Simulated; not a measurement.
# Magnetic state of MnSe in P6_3/mmc, not its usual structure from several starts, part 2 of 2

Does MnSe in P6_3/mmc, not its usual structure prefer parallel or opposed moments?

Plane-wave spin-polarised DFT; first run at r²SCAN with U = 2 eV on Mn d; each input names its own settings.

So far, largest site moment (μB): step 2 (start 1: ferro ++) 4.52; step 3 (run 2 (antiferro +−)) 4.42; step 4 (start 3: antiferro q=(0,1/2,0) +−+−) 4.44.

In doubt: couplings from runs with rigid moments are approximate, which bears on exchange couplings and what follows from them.

**5. Start 4: antiferro q=(0,1/2,1/2) +−+−**

Level of this step: r²SCAN with U = 2 eV on Mn d; plane-wave spin-polarised DFT, collinear, default PAW files, self-consistent single point.

A self-consistent run from these starting moments shows which magnetic state they lead to.

To compare like with like, the orbital state of the lowest run so far is carried over.

The cell is doubled to 8 atoms to hold this order.

This run holds the same structure in another cell (c 5.972 → 7.111 Å, α 90.0 → 57.1°, β 90.0 → 105.7°).

input.yaml

```yaml
crystal:
  lattice:
    - [3.8593697997, 0.0, 0.0]
    - [-3.8593697996, 6.6846245782, 0.0]
    - [-1.9296848998, 3.3423122891, 5.972411]
  atoms:
    - { symbol: Mn, position: [0.0, 0.0, 0.0], spin: 4.5 }
    - { symbol: Mn, position: [0.0, 0.5, 0.0], spin: -4.5 }
    - { symbol: Mn, position: [0.0, 0.75, 0.5], spin: 4.5 }
    - { symbol: Mn, position: [0.0, 0.25, 0.5], spin: -4.5 }
    - { symbol: Se, position: [0.66666667, 0.041666665, 0.25] }
    - { symbol: Se, position: [0.66666667, 0.541666665, 0.25] }
    - { symbol: Se, position: [0.33333333, 0.958333335, 0.75] }
    - { symbol: Se, position: [0.33333333, 0.458333335, 0.75] }
magnetization:
  spin_polarized: true
kpoints:
  mp_grid: { grid: [10, 5, 10] }
hamiltonian:
  xc: r2scan
  hubbard:
    occupation_matrices:
      a0_more:
        matrix:
          - [0.9893, 0.0, 0.0, 0.0, 0.0]
          - [0.0, 0.9934, 0.0, 0.0, 0.0028]
          - [0.0, 0.0, 0.9934, 0.0028, 0.0]
          - [0.0, 0.0, 0.0028, 0.994, 0.0]
          - [0.0, 0.0028, 0.0, 0.0, 0.994]
      a0_less:
        matrix:
          - [0.0433, 0.0, 0.0, 0.0, 0.0]
          - [0.0, 0.1016, 0.0, 0.0, -0.0511]
          - [0.0, 0.0, 0.1016, -0.0511, 0.0]
          - [0.0, 0.0, -0.0511, 0.0674, 0.0]
          - [0.0, -0.0511, 0.0, 0.0, 0.0674]
      a1_more:
        matrix:
          - [0.9893, 0.0, 0.0, 0.0, 0.0]
          - [0.0, 0.9934, 0.0, 0.0, -0.0028]
          - [0.0, 0.0, 0.9934, -0.0028, 0.0]
          - [0.0, 0.0, -0.0028, 0.994, 0.0]
          - [0.0, -0.0028, 0.0, 0.0, 0.994]
      a1_less:
        matrix:
          - [0.0433, 0.0, 0.0, 0.0, 0.0]
          - [0.0, 0.1016, 0.0, 0.0, 0.0511]
          - [0.0, 0.0, 0.1016, 0.0511, 0.0]
          - [0.0, 0.0, 0.0511, 0.0674, 0.0]
          - [0.0, 0.0511, 0.0, 0.0, 0.0674]
    sites:
      - { site: 0, l: d, u_eff: 2.0, starting_ns: [{ spin: up, occupation_matrix: a0_more }, { spin: down, occupation_matrix: a0_less }] }
      - { site: 1, l: d, u_eff: 2.0, starting_ns: [{ spin: up, occupation_matrix: a0_less }, { spin: down, occupation_matrix: a0_more }] }
      - { site: 2, l: d, u_eff: 2.0, starting_ns: [{ spin: up, occupation_matrix: a1_more }, { spin: down, occupation_matrix: a1_less }] }
      - { site: 3, l: d, u_eff: 2.0, starting_ns: [{ spin: up, occupation_matrix: a1_less }, { spin: down, occupation_matrix: a1_more }] }
scf:
  occupations: { method: fermi_dirac, width: 0.1 }
  lower_state_search: "off"
checkpoint:
  write: ground.run
  compress: false
  write_wavefunctions: false
  write_every: 100000
```

Started as:

```bash
$ dft run input.yaml --threads 2 --pin off --max-ram 5120MiB --backend cpu --events-out ev --progress --plain --runs-dir out
```

Numbers of over 12 decimals in the logs are rounded to 6 here.

The program printed:

```text
[...]
Crystal: 8 atoms, lattice volume = 154.079 Å³
Basis set: ecut = 500 eV, 3887 PW (Γ), exchange–correlation on 120×240×216 points (64 copies of the dense FFT grid, shifted against one another)
Bands: 86, of which v1, the nominal top of the filled ones, is band 62 counted from 1 (61 counted from 0)
Symmetry: 4 space group operations
[...]
Free energy (F): -37533.844206 eV
[...]
Internal energy: -37533.844123 eV  (E = F + TS)
E sigma→0 (E₀):  -37533.844165 eV
Entropy (-TS):   -0.000084 eV (-0.010 meV/atom)
Fermi energy:    12.000362 eV
[...]
--- Specified on-site occupations, and those of the state reported ---
  electrons in the specified blocks: 21.3816 specified, 21.3072 found
[...]
Occupation matrices written to <dir>
[key lines of the parts left out:]
SCF converged after 15 iterations
Magnetization: 0.0000 μB (62.0000 up, 62.0000 down)
```

It took 3.1 min on 2 threads of Arm Neoverse V2, shared host; peak memory 2.5 GiB; 6 min of CPU time.

The run ends antiferromagnetic, with moments up to 4.45 μB, 41.9 meV an atom below the first run in free energy.

**6. Start 5: antiferro q=(0,1/2,0) +−−+**

To compare like with like, the orbital state of the lowest run so far is carried over.

This order needs a doubled cell of 8 atoms.

Changes to input.yaml since step 5:

```diff
@@ -4,3 +4,3 @@
     - [-3.8593697996, 6.6846245782, 0.0]
-    - [-1.9296848998, 3.3423122891, 5.972411]
+    - [0.0, 0.0, 5.972411]
   atoms:
@@ -8,8 +8,8 @@
     - { symbol: Mn, position: [0.0, 0.5, 0.0], spin: -4.5 }
-    - { symbol: Mn, position: [0.0, 0.75, 0.5], spin: 4.5 }
-    - { symbol: Mn, position: [0.0, 0.25, 0.5], spin: -4.5 }
-    - { symbol: Se, position: [0.66666667, 0.041666665, 0.25] }
-    - { symbol: Se, position: [0.66666667, 0.541666665, 0.25] }
-    - { symbol: Se, position: [0.33333333, 0.958333335, 0.75] }
-    - { symbol: Se, position: [0.33333333, 0.458333335, 0.75] }
+    - { symbol: Mn, position: [0.0, 0.0, 0.5], spin: -4.5 }
+    - { symbol: Mn, position: [0.0, 0.5, 0.5], spin: 4.5 }
+    - { symbol: Se, position: [0.66666667, 0.166666665, 0.25] }
+    - { symbol: Se, position: [0.66666667, 0.666666665, 0.25] }
+    - { symbol: Se, position: [0.33333333, 0.333333335, 0.75] }
+    - { symbol: Se, position: [0.33333333, 0.833333335, 0.75] }
 magnetization:
@@ -17,3 +17,3 @@
 kpoints:
-  mp_grid: { grid: [10, 5, 10] }
+  mp_grid: { grid: [10, 5, 6] }
 hamiltonian:
@@ -53,4 +53,4 @@
       - { site: 1, l: d, u_eff: 2.0, starting_ns: [{ spin: up, occupation_matrix: a0_less }, { spin: down, occupation_matrix: a0_more }] }
-      - { site: 2, l: d, u_eff: 2.0, starting_ns: [{ spin: up, occupation_matrix: a1_more }, { spin: down, occupation_matrix: a1_less }] }
-      - { site: 3, l: d, u_eff: 2.0, starting_ns: [{ spin: up, occupation_matrix: a1_less }, { spin: down, occupation_matrix: a1_more }] }
+      - { site: 2, l: d, u_eff: 2.0, starting_ns: [{ spin: up, occupation_matrix: a1_less }, { spin: down, occupation_matrix: a1_more }] }
+      - { site: 3, l: d, u_eff: 2.0, starting_ns: [{ spin: up, occupation_matrix: a1_more }, { spin: down, occupation_matrix: a1_less }] }
 scf:
```

The program printed:

```text
[...]
Crystal: 8 atoms, lattice volume = 154.079 Å³
Basis set: ecut = 500 eV, 3887 PW (Γ), exchange–correlation on 120×240×180 points (64 copies of the dense FFT grid, shifted against one another)
Bands: 86, of which v1, the nominal top of the filled ones, is band 62 counted from 1 (61 counted from 0)
Symmetry: 8 space group operations
[...]
k-points: 72 of 300
[...]
Free energy (F): -37533.923816 eV
[...]
Internal energy: -37533.923780 eV  (E = F + TS)
E sigma→0 (E₀):  -37533.923798 eV
Entropy (-TS):   -0.000036 eV (-0.005 meV/atom)
Fermi energy:    12.101427 eV
[...]
--- Specified on-site occupations, and those of the state reported ---
  electrons in the specified blocks: 21.3816 specified, 21.3035 found
[...]
Occupation matrices written to <dir>
[key lines of the parts left out:]
SCF converged after 15 iterations
Magnetization: 0.0000 μB (62.0000 up, 62.0000 down)
```

Elapsed: 80 s, on 2 threads; peak memory 2.1 GiB; 2.6 min of CPU time.

The run ends antiferromagnetic, with moments up to 4.45 μB, 51.8 meV an atom below the first run in free energy.

**7. Order 6, typed as antiferro q=(0,0,1/2) +−+−**

The shells start from the occupation matrices of the lowest run so far, in the hope that the orders share one orbital state.

This order needs a doubled cell of 8 atoms.

This run holds the same structure in another cell (b 7.719 → 3.859 Å, c 5.972 → 11.945 Å).

Changes to input.yaml since step 6:

```diff
@@ -3,13 +3,13 @@
     - [3.8593697997, 0.0, 0.0]
-    - [-3.8593697996, 6.6846245782, 0.0]
-    - [0.0, 0.0, 5.972411]
+    - [-1.9296848998, 3.3423122891, 0.0]
+    - [0.0, 0.0, 11.944822]
   atoms:
     - { symbol: Mn, position: [0.0, 0.0, 0.0], spin: 4.5 }
-    - { symbol: Mn, position: [0.0, 0.5, 0.0], spin: -4.5 }
     - { symbol: Mn, position: [0.0, 0.0, 0.5], spin: -4.5 }
-    - { symbol: Mn, position: [0.0, 0.5, 0.5], spin: 4.5 }
-    - { symbol: Se, position: [0.66666667, 0.166666665, 0.25] }
-    - { symbol: Se, position: [0.66666667, 0.666666665, 0.25] }
-    - { symbol: Se, position: [0.33333333, 0.333333335, 0.75] }
-    - { symbol: Se, position: [0.33333333, 0.833333335, 0.75] }
+    - { symbol: Mn, position: [0.0, 0.0, 0.25], spin: 4.5 }
+    - { symbol: Mn, position: [0.0, 0.0, 0.75], spin: -4.5 }
+    - { symbol: Se, position: [0.66666667, 0.33333333, 0.125] }
+    - { symbol: Se, position: [0.66666667, 0.33333333, 0.625] }
+    - { symbol: Se, position: [0.33333333, 0.66666667, 0.375] }
+    - { symbol: Se, position: [0.33333333, 0.66666667, 0.875] }
 magnetization:
@@ -17,3 +17,3 @@
 kpoints:
-  mp_grid: { grid: [10, 5, 6] }
+  mp_grid: { grid: [10, 10, 3] }
 hamiltonian:
@@ -53,4 +53,4 @@
       - { site: 1, l: d, u_eff: 2.0, starting_ns: [{ spin: up, occupation_matrix: a0_less }, { spin: down, occupation_matrix: a0_more }] }
-      - { site: 2, l: d, u_eff: 2.0, starting_ns: [{ spin: up, occupation_matrix: a1_less }, { spin: down, occupation_matrix: a1_more }] }
-      - { site: 3, l: d, u_eff: 2.0, starting_ns: [{ spin: up, occupation_matrix: a1_more }, { spin: down, occupation_matrix: a1_less }] }
+      - { site: 2, l: d, u_eff: 2.0, starting_ns: [{ spin: up, occupation_matrix: a1_more }, { spin: down, occupation_matrix: a1_less }] }
+      - { site: 3, l: d, u_eff: 2.0, starting_ns: [{ spin: up, occupation_matrix: a1_less }, { spin: down, occupation_matrix: a1_more }] }
 scf:
```

The program printed:

```text
[...]
Crystal: 8 atoms, lattice volume = 154.079 Å³
Basis set: ecut = 500 eV, 3853 PW (Γ), exchange–correlation on 120×120×360 points (64 copies of the dense FFT grid, shifted against one another)
Bands: 86, of which v1, the nominal top of the filled ones, is band 62 counted from 1 (61 counted from 0)
Symmetry: 12 space group operations
[...]
Free energy (F): -37533.846081 eV
[...]
Internal energy: -37533.845839 eV  (E = F + TS)
E sigma→0 (E₀):  -37533.845960 eV
Entropy (-TS):   -0.000241 eV (-0.030 meV/atom)
Fermi energy:    11.871105 eV
[...]
--- Specified on-site occupations, and those of the state reported ---
  electrons in the specified blocks: 21.3816 specified, 21.3037 found
[...]
Occupation matrices written to <dir>
[key lines of the parts left out:]
SCF converged after 15 iterations
Magnetization: 0.0000 μB (62.0000 up, 62.0000 down)
```

Run time: 57 s. Hardware: 2 threads; peak memory 1.2 GiB; 1.9 min of CPU time.

The run ends antiferromagnetic, with moments up to 4.46 μB, 42.1 meV an atom below the first run in free energy.

**8. Order 7, typed as ferro ++**

An open shell under U can end in several orbital states, so this order is run again from the occupation matrices of the lowest run so far.

input.yaml

```yaml
crystal:
  lattice:
    - [3.8593697997, 0.0, 0.0]
    - [-1.9296848998, 3.3423122891, 0.0]
    - [0.0, 0.0, 5.972411]
  atoms:
    - { symbol: Mn, position: [0.0, 0.0, 0.0], spin: 4.5 }
    - { symbol: Mn, position: [0.0, 0.0, 0.5], spin: 4.5 }
    - { symbol: Se, position: [0.66666667, 0.33333333, 0.25] }
    - { symbol: Se, position: [0.33333333, 0.66666667, 0.75] }
magnetization:
  spin_polarized: true
kpoints:
  mp_grid: { grid: [10, 10, 6] }
hamiltonian:
  xc: r2scan
  hubbard:
    occupation_matrices:
      a0_more:
        matrix:
          - [0.9893, 0.0, 0.0, 0.0, 0.0]
          - [0.0, 0.9934, 0.0, 0.0, 0.0028]
          - [0.0, 0.0, 0.9934, 0.0028, 0.0]
          - [0.0, 0.0, 0.0028, 0.994, 0.0]
          - [0.0, 0.0028, 0.0, 0.0, 0.994]
      a0_less:
        matrix:
          - [0.0433, 0.0, 0.0, 0.0, 0.0]
          - [0.0, 0.1016, 0.0, 0.0, -0.0511]
          - [0.0, 0.0, 0.1016, -0.0511, 0.0]
          - [0.0, 0.0, -0.0511, 0.0674, 0.0]
          - [0.0, -0.0511, 0.0, 0.0, 0.0674]
      a1_more:
        matrix:
          - [0.9893, 0.0, 0.0, 0.0, 0.0]
          - [0.0, 0.9934, 0.0, 0.0, -0.0028]
          - [0.0, 0.0, 0.9934, -0.0028, 0.0]
          - [0.0, 0.0, -0.0028, 0.994, 0.0]
          - [0.0, -0.0028, 0.0, 0.0, 0.994]
      a1_less:
        matrix:
          - [0.0433, 0.0, 0.0, 0.0, 0.0]
          - [0.0, 0.1016, 0.0, 0.0, 0.0511]
          - [0.0, 0.0, 0.1016, 0.0511, 0.0]
          - [0.0, 0.0, 0.0511, 0.0674, 0.0]
          - [0.0, 0.0511, 0.0, 0.0, 0.0674]
    sites:
      - { site: 0, l: d, u_eff: 2.0, starting_ns: [{ spin: up, occupation_matrix: a0_more }, { spin: down, occupation_matrix: a0_less }] }
      - { site: 1, l: d, u_eff: 2.0, starting_ns: [{ spin: up, occupation_matrix: a1_more }, { spin: down, occupation_matrix: a1_less }] }
scf:
  occupations: { method: fermi_dirac, width: 0.1 }
  lower_state_search: "off"
checkpoint:
  write: ground.run
  compress: false
  write_wavefunctions: false
  write_every: 100000
```

The program printed:

```text
[...]
Crystal: 4 atoms, lattice volume = 77.039 Å³
Basis set: ecut = 500 eV, 1923 PW (Γ), exchange–correlation on 120×120×180 points (64 copies of the dense FFT grid, shifted against one another)
Bands: 43, of which v1, the nominal top of the filled ones, is band 31 counted from 1 (30 counted from 0)
Symmetry: 24 space group operations
[...]
k-points: 56 of 600
[...]
Free energy (F): -18766.754695 eV
[...]
Internal energy: -18766.751867 eV  (E = F + TS)
E sigma→0 (E₀):  -18766.753281 eV
Entropy (-TS):   -0.002828 eV (-0.707 meV/atom)
Fermi energy:    11.931318 eV
[...]
--- Specified on-site occupations, and those of the state reported ---
  electrons in the specified blocks: 10.6908 specified, 10.5854 found
[...]
Occupation matrices written to <dir>
[key lines of the parts left out:]
SCF converged after 18 iterations
Magnetization: 9.9937 μB (35.9968 up, 26.0032 down)
```

The job ended after 37 s (2 threads; peak memory 0.8 GiB; 71 s of CPU time).

The run ends ferromagnetic, with moments up to 4.52 μB.

It ends on the same state as the earlier run of this order.

**9. The states side by side**

Lowest of the starts tried; no proof of the ground state. Ranking, by row:

```
                 typed order        final state  order kept  energy over the lowest (meV an atom)  energy (meV a magnetic atom)  largest moment (μB)  net moment (μB a cell)  atoms
                antiferro +-  antiferromagnetic         yes                                     0                             0                4.418                       0      4
  antiferro q=(0,1/2,0) +--+  antiferromagnetic         yes                                 21.25                         42.49                 4.45                       0      8
  antiferro q=(0,0,1/2) +-+-  antiferromagnetic         yes                                 30.96                         61.92                4.458                       0      8
antiferro q=(0,1/2,1/2) +-+-  antiferromagnetic         yes                                  31.2                         62.39                4.447                       0      8
  antiferro q=(0,1/2,0) +-+-  antiferromagnetic         yes                                 40.55                          81.1                4.441                       0      8
                    ferro ++      ferromagnetic         yes                                 73.05                         146.1                4.521                   9.994      4
```

**10. Against a Heisenberg model**

Couplings from a run on the lowest state (rigid moments), for some of the shells:

```
 pair  distance (Å)  mean J (meV)  range within the shell (meV)
Mn–Mn          2.99         -18.8                             0
Mn–Mn          3.86        -0.599                             0
Mn–Mn          4.88         -2.98                             0
Mn–Mn          5.97        0.0930                             0
Mn–Mn          6.68       -0.0614                             0
Mn–Mn          7.11        -0.117                             0
Mn–Mn          7.32       -0.0738                             0
Mn–Mn          7.72        -0.168                             0
```

With E = −Σ J e·e over ordered pairs, summed pair by pair out to 11.83 Å, the orders cost (meV a magnetic atom):

```
                 typed order  self-consistent  from the couplings
                antiferro +-              0.0                 0.0
  antiferro q=(0,1/2,0) +--+             42.5                39.4
  antiferro q=(0,0,1/2) +-+-             61.9                70.1
antiferro q=(0,1/2,1/2) +-+-             62.4                69.0
  antiferro q=(0,1/2,0) +-+-             81.1                93.5
                    ferro ++            146.1               152.9
```

**11. Outcome**

* lowest state found: antiferromagnetic (typed antiferro +−)
* largest site moment in that state: 4.42 μB
* net moment a cell in that state: 0 μB
* next state: antiferromagnetic, 42.5 meV a magnetic atom higher

In words: Of the runs that finished, the antiferromagnetic state from the start «antiferro +−» lies lowest, with moments up to 4.42 μB, 42 meV a magnetic atom below the next, another antiferromagnetic state. The moments on Mn change by no more than 3 % between the orders, so they keep their size. The couplings rank the orders otherwise than the self-consistent runs; why was not tested.

**Limits.** The k meshes of the cells are not all equivalent, which blurs small differences. Only the starts of this study were tried, which is no proof of the ground state: further patterns and wavevectors are not in the ranking. The cell is a computed entry of a database, at its computed volume; whether it is the phase that this substance takes at low temperature was not checked, so the results belong to this structure alone. The program's own search for lower states was off in the run that this rests on.

[Logs and program files are shortened in this print: banners, set-up blocks, solver, clock and traceback lines can be left out without a mark of their own.]

[Logs are printed without paths, hosts, clocks, repeated set-up lines and the standing remarks that a program may print on its own settings, such as how far it seeks lower states.]

[Hosts, paths, dates, database ids (printed as entryN), source tags and the programs' standing remarks are cut or masked in the printed files.]

[Where a cell is said to come from a database of computed structures, the database is the Materials Project.]
